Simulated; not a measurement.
# Na_Sr in SrO (Fm-3m), charge −1, part 2 of 2

Wanted: the geometry of Na_Sr at charge −1 in SrO (Fm-3m), and the states that it brings. We take a cell of 54 host atoms with 1 Sr taken out and 1 Na put in.

Plane-wave PAW DFT, r2SCAN; relaxation and single points of a defect supercell at fixed charge in a uniform background.

So far: Set-up; Relaxation, r2SCAN.

## Step 3: Levels and charges at this geometry

Level of this step: plane-wave PAW DFT, r2SCAN; single point of a charged defect supercell on the structure relaxed with r2SCAN; PAW set soft_1.

Defect states can disperse in a cell of this size, so the energy is taken again at a 2×2×2 shifted mesh, on the relaxed structure. This run also reports how far each state near the gap is spread.

The sampling is now a 2×2×2 shifted mesh.

The input, qm1.point/input.yaml:

```yaml
crystal:
  checkpoint: "../qm1.relax.run"
  host: checkpoint
total_charge: -1
basis:
  ecutwfc: 500
  xc_grid: 2
hamiltonian:
  xc: r2scan
  pseudopotentials: { kind: paw, paw: { folder: soft_1 } }
kpoints:
  mp_grid: { grid: [2, 2, 2], shift: [0.5, 0.5, 0.5] }
scf:
  occupations: { method: fermi_dirac, width: 0.01 }
  max_iter: 60
output:
  forces: true
  eigenvalues: true
  charged_corrections:
    epsilon: 3.86
    static_epsilon: 21.43
    defect_position: [0.5, 0.5, 0.5]
  eigenstates: { localisation: true }
  populations: true
  band_densities: [{ bands: [v1, v1] }, { bands: [c1, c1] }]
  write_density: true
  write_potential: true
  volumetric_format: npy
  elf: true
checkpoint:
  read: "../qm1.relax.run"
  write: "../qm1.point.run"
  compress: false
  write_wavefunctions: false
  write_every: 100000
```

On the command line:

```
$ dft run input.yaml --threads 4 --pin off --max-ram 15073MiB --backend cpu --events-out ev --progress --plain --runs-dir out
```

Numbers of over 12 decimals in the logs are rounded to 6 here.

Log:

```text
[...]
crystal.checkpoint: the structure is that of <dir>, a `relax` run, at its step 5: its result, under r2scan at a charge of -1 e; 54 atoms read, 0 with a starting moment; crystal.structure_sha256 for this input is
[...]
Crystal: 54 atoms, lattice volume = 927.516 Å³
Basis set: ecut = 500 eV, 23505 PW (Γ), exchange–correlation on 160×160×160 points (8 copies of the dense FFT grid, shifted against one another)
Bands: 270, of which v1, the nominal top of the filled ones, is band 216 counted from 1 (215 counted from 0)
Symmetry: 1 space group operations
[...]
k-points: 4 of 8 (time reversal used)
[...]
SCF iter   1: F=—  HF=-109352.790511 eV  |F-HF|=—  |Δ(HF+E_count)|=         —  Δρ=5.57e-4  dr2=3.02e-3  dr2_τ=1.60e-4  ethr=2.34e-7  ⟨swp⟩=10.2  Hψ=10585  notcnv=0  defer=31
eigensolver tolerance schedule calibrated: the retry pair's looser diagonalisation under-reported the residual by θ = 0.66 (0.16/decade); [...]
[...]
SCF iter   2: F=—  HF=-109352.789890 eV  |F-HF|=—  |Δ(HF+E_count)|=   6.21e-4  Δρ=2.74e-4  dr2=3.16e-4  dr2_τ=1.23e-4  ethr=2.34e-7  ⟨swp⟩=2.0  Hψ=1988  notcnv=0  defer=41
[...]
SCF iter   6: F=-109352.791545 eV  HF=-109352.791545 eV  |F-HF|=7.17e-8  |Δ(HF+E_count)|=   3.32e-9  Δρ=3.43e-6  dr2=9.08e-8  dr2_τ=1.17e-8  ethr=8.90e-12  ⟨swp⟩=24.2  Hψ=10595  notcnv=0
SCF 1 converged in 6 iterations: F = -109352.791545 eV  dr2 = 9.08e-8
[...]
SCF converged after 6 iterations
Free energy (F): -109352.791545 eV
[...]
Internal energy: -109352.791545 eV  (E = F + TS)
E sigma→0 (E₀):  -109352.791545 eV
Fermi energy:    9.313428 eV
[...]
--- Forces (eV/Å), atoms counted from 1 ---
  atom   1  Sr     0.00201671    -0.00242917     0.00013064
  atom   2  O     -0.00103853     0.00233111    -0.00003899
  [... 24 atoms left out ...]
  atom  27  Na     0.00225084    -0.00322897     0.00201564
  [... 1 atom left out ...]
  atom  29  Sr     0.00123380     0.00319085     0.00145399
  atom  30  O      0.00031232     0.00309590    -0.00526948
  [... 2 atoms left out ...]
  atom  33  Sr     0.00516301    -0.00036093     0.00428366
  atom  34  O      0.00144885    -0.00444694     0.00196021
  [... 1 atom left out ...]
  atom  36  O      0.00441576     0.00122881    -0.00055713
  [... 8 atoms left out ...]
  atom  45  Sr     0.00134589     0.00021326     0.00350304
  atom  46  O     -0.00265091     0.00097991    -0.00045793
  [... 1 atom left out ...]
  atom  48  O     -0.00107412     0.00602764     0.00213306
  [... 3 atoms left out ...]
  atom  52  O     -0.00217323     0.00213895     0.00443347
  [... 2 atoms left out ...]
  max |Σ_I F_I| component: 9.46e-3 eV/Å
--- Charged-cell corrections in eV (Makov–Payne, q = -1.000 e, ε = 3.860 of the electrons, 21.430 with the ions) ---
[...]
E_corr1          = +0.552417  (monopole, q²α_M/2εL)
  F Makov-Payne    = n/a  (the rows are of the electrons' constant alone; dft place-levels tells what screens the charge)
[...]
--- Band table (eV) ---
[...]
[... further k-points left out ...]
--- Löwdin populations: 54 sites ---
  site symbol       q [e]
     0     Sr      8.3342
     1      O      7.3832
  [... 24 atoms left out ...]
    26     Na      8.3661
  [... 1 atom left out ...]
    28     Sr      8.3297
    29      O      7.3721
  [... 2 atoms left out ...]
    32     Sr      8.3297
    33      O      7.3721
  [... 1 atom left out ...]
    35      O      7.3721
  [... 8 atoms left out ...]
    44     Sr      8.3297
    45      O      7.3721
  [... 1 atom left out ...]
    47      O      7.3721
  [... 3 atoms left out ...]
    51      O      7.3721
  [... 2 atoms left out ...]
  spilling = 0.018022 (of n_electrons = 432.000000)
--- Band densities, each state counted as filled ---
  window                                       electrons  max residual (eV)  cut levels
  bands: [v1, v1]                               2.000000             3.2e-9           1
  bands: [c1, c1]                               2.000000             1.9e-4           0
```

Run time: 1.9 min. Hardware: 4 threads of Arm Neoverse V2, shared host; peak memory 5.7 GiB.

Under r2SCAN at a 2×2×2 shifted mesh the largest force component on this structure is 0.01 eV/Å.

States next to the filling edge at the first k-point, on the run's own zero (eigenstates.tsv). The participation number counts the atoms that a state is spread over, of 54; bands count from 0.

```csv
spin,band,energy (eV),occupation,participation,largest share on,share
both,210,7.111,2.00,20.6,O2,0.08
both,211,7.115,2.00,26.5,O12,0.07
both,212,7.115,2.00,26.4,O24,0.06
both,213,7.141,2.00,20.8,O30,0.06
both,214,7.245,2.00,15.6,O2,0.13
both,215,7.245,2.00,15.6,O2,0.13
both,216,11.617,0.00,47.2,Sr53,0.03
both,217,11.625,0.00,47.2,Sr35,0.03
both,218,11.625,0.00,47.2,Sr23,0.03
both,219,12.106,0.00,52.8,Na27,0.04
both,220,12.134,0.00,47.7,Sr13,0.03
```

Under r2SCAN at the first k-point of a 2×2×2 shifted mesh, the highest filled state is spread over 16 of 54 atoms, and the lowest empty one, 4.37 eV above it, is spread over 47 of 54 atoms.

Löwdin populations of the atoms near the centre, and their excess over far atoms of the same element, which can also hold differences between inequivalent host sites (the log counts sites from 0):

```csv
atom,distance from the centre (Å),electrons,excess
Na27,0.01,8.366,-
O48,2.66,7.372,-0.007
O52,2.66,7.372,-0.007
O36,2.66,7.372,-0.007
O34,2.66,7.372,-0.007
O30,2.66,7.372,-0.007
O46,2.66,7.372,-0.007
Sr33,3.60,8.330,-0.005
```

Smooth density of the highest filled band in the ac plane at fractional y = 0.500, through the centre, with atoms of Sr and Na within 0.45 Å of it.

Ten steps, logarithmic in the rise over the least value, from '0' (0.01 × 1e-3 Å⁻³) to '9' (1.74 × 1e-3 Å⁻³), each cell a mean:
```
2233332111024553467753001234443
3345531112112455457765212223344
4358863122334777645665433322234
3347854434444675664343333202223
2213369965665345686311110023322
1111168976788754565311100134210
0122235766789876664311111134320
1012356777778987788753111235553
4112346788777877799986222235676
6435545789876666689997435535677
5557863578886466468888657865566
3357755457776478746777655667533
4445677557887657855778753577654
6765467647899865545789875467545
6776434425899987676778987534324
4666531113689987788777877543201
1344421111246777789876666543210
0013320011113455678887677622111
1123420001124775446776689841111
2223201222223775664455468746422
4322123434454467786333322489743
4432223334666546765322211367643
3443322103577753454201111234422
1344432101356752456531011234431
```
Columns run along a (10.9 Å), rows up along c (10.9 Å). Atoms in or near the plane, at fractional coordinates: Sr at (0.17, 0.17), Sr at (0.17, 0.50), Sr at (0.17, 0.83), Sr at (0.50, 0.17), Na at (0.50, 0.50), Sr at (0.50, 0.83), Sr at (0.83, 0.17), Sr at (0.83, 0.50), Sr at (0.83, 0.83).

Smooth density of the lowest empty band in the ac plane at fractional y = 0.500, through the centre, with atoms of Sr and Na within 0.45 Å of it.

Ten steps, logarithmic in the rise over the least value, from '0' (0.04 × 1e-3 Å⁻³) to '9' (5.22 × 1e-3 Å⁻³), each cell a mean:
```
7788988888888988888888888888888
8889998877888998888888999999988
8999999888888999998888999999998
8899737988889973799888999459998
8889866999888996589888899868998
8888899888888888999888889999998
8878899877777777899888888899998
8878888887666666788888888888888
8888888887654445678888888888888
8999999877643223467889999998888
8999899877643101245678998899888
7899727887653200023567897169987
8889976998765420002456788868998
8888999999877542112356789999998
8888898888888765433456788888888
8888888888888876555556788888888
8889888888888987766666788888778
8899999888888998888888889998888
8899899988888987898888998888888
8899638998889980699888998159988
8899977999888998789888888878998
8899999999888889999887788999888
8888999998888888899887788899888
7888888888888887888888888888887
```
Columns run along a (10.9 Å), rows up along c (10.9 Å). Atoms in or near the plane, at fractional coordinates: Sr at (0.17, 0.17), Sr at (0.17, 0.50), Sr at (0.17, 0.83), Sr at (0.50, 0.17), Na at (0.50, 0.50), Sr at (0.50, 0.83), Sr at (0.83, 0.17), Sr at (0.83, 0.50), Sr at (0.83, 0.83).

ELF in the ac plane at fractional y = 0.500, through the centre, with atoms of Sr and Na within 0.45 Å of it. It is the smooth field of the valence electrons, not physical close to the nuclei.

Ten even steps from '_' (0.02) to '@' (0.85), each cell a mean:
```
______....______....______....______....______......____....__
__..++%%%%**::__....__..==%%%%**--____..____--##%%%%++..__....
__::%%@@@@@@%%==______..##@@@@@@@@**..______++@@@@%%@@##::____
__..##@@++::##@@++______++@@**::++@@**..____--@@%%::--%%%%::__
____::%%%%==++@@%%::____..##@@++==@@@@--______++@@##==##@@**__
______::##@@@@@@@@--______..**@@@@@@@@==________==%%@@@@@@**..
__....__..--****++..__....____--++##++::____....__..==++++::__
________________________....__________________________________
____......______..__________________..________......____....__
__..**%%%%**--____....____..::..____....____==%%%%##==..__....
__::%%@@%%%%@@++..________++****==__________**@@@@%%@@##::____
__..**@@++..**@@++________==**==++++________==@@%%::--@@##::__
____::%%@@++++@@@@::______..++++++**::________**@@**==%%@@++__
__..__::##@@@@@@%%::____..____--++++..____..__..==%%@@@@@@++__
__....____--++++==..____....______________....____..==++++::__
______________________________________________________________
____......______..______..::::..____....______::::..____....__
__::**%%%%**::__....__..++@@@@%%++..__..____++%%@@%%++..__....
__--%%@@%%%%%%==______..##@@%%%%@@##..______**@@@@##@@%%::____
__..##@@==::##@@==______++@@**..==@@##..____--@@%%::--@@%%::__
____--%%%%==**@@%%..____..**@@**++@@@@--______++@@##++%%@@++__
__..__::##@@@@@@%%::__..__..++%%@@@@@@==________==%%@@@@@@++__
__....____--++++==____....____..==++==..____....__..--++==::__
______________________________________________________________
```
Columns run along a (10.9 Å), rows up along c (10.9 Å). Atoms in or near the plane, at fractional coordinates: Sr at (0.17, 0.17), Sr at (0.17, 0.50), Sr at (0.17, 0.83), Sr at (0.50, 0.17), Na at (0.50, 0.50), Sr at (0.50, 0.83), Sr at (0.83, 0.17), Sr at (0.83, 0.50), Sr at (0.83, 0.83).

From the caveats of place-levels on the r2SCAN run of this state at a 2×2×2 shifted mesh, each cut to its opening words:

- charge −1: it parts from the run at its places by a charge that spreads by about 4.3 Å along one vector (1.5 Å or more is wide), by its potential at epsilon 3.86, taken [...]
- charge −1: its alignment with the host at atomic sites is doubtful: the cell is too small to show whether the defect's potential has decayed: take a larger one

## Step 4: Results

| Item | Value |
| --- | --- |
| charge | −1 |
| total moment | none, the run has no spin polarisation |
| energy gained in the first finished relaxation of this state as set up | 0.84 eV, from the randomly displaced start |
| largest displacement from the ideal sites | 0.08 Å |
| neighbours of Na27 | O 2.65, O 2.66, O 2.66, O 2.66, O 2.66, O 2.66 Å |
| move of Na27 off its site | 0.00 Å |
| highest filled state at the first k-point | spread over 16 of 54 atoms |
| lowest empty state at the first k-point | 4.37 eV above it, spread over 47 of 54 atoms |

In words: At charge −1 the cell relaxes by 0.84 eV from its start (a figure that depends in part on that start) in its first finished relaxation; after the last one (r2SCAN) atoms stand up to 0.08 Å from the ideal sites; at the first k-point the highest filled state is spread over 16 of 54 atoms and the lowest empty one lies 4.37 eV above it. place-levels (r2SCAN) holds charge −1 at 0 μB, and puts (0/−1) at 0.05 eV above the valence top, with a gap of 3.80 eV. The energy fell by 0.837 eV from the randomly displaced start; against the sites as typed, O36 ends farthest off, by 0.08 Å, once the mean shift is taken out. Against a neutral run at the same places, place-levels reads the difference in charge as wide (4.28 Å where it is widest against the cell, wide from 1.55 Å); the carrier so read can be that of either run. Limits: r2SCAN makes the gap too small and tends to spread out bound carriers.

[Logs are printed without paths, hosts, clocks, repeated set-up lines and the standing remarks that a program may print on its own settings, such as how far it seeks lower states.]

[Hosts, paths, dates, database ids (printed as entryN), source tags and the programs' standing remarks are cut or masked in the printed files.]

[A defect's name tells the site on which it was built; relaxed atoms can leave that site.]

[For some hosts the program warned that the k-mesh of the response run may be too coarse for force constants and the static dielectric constant; such warnings are not shown here.]
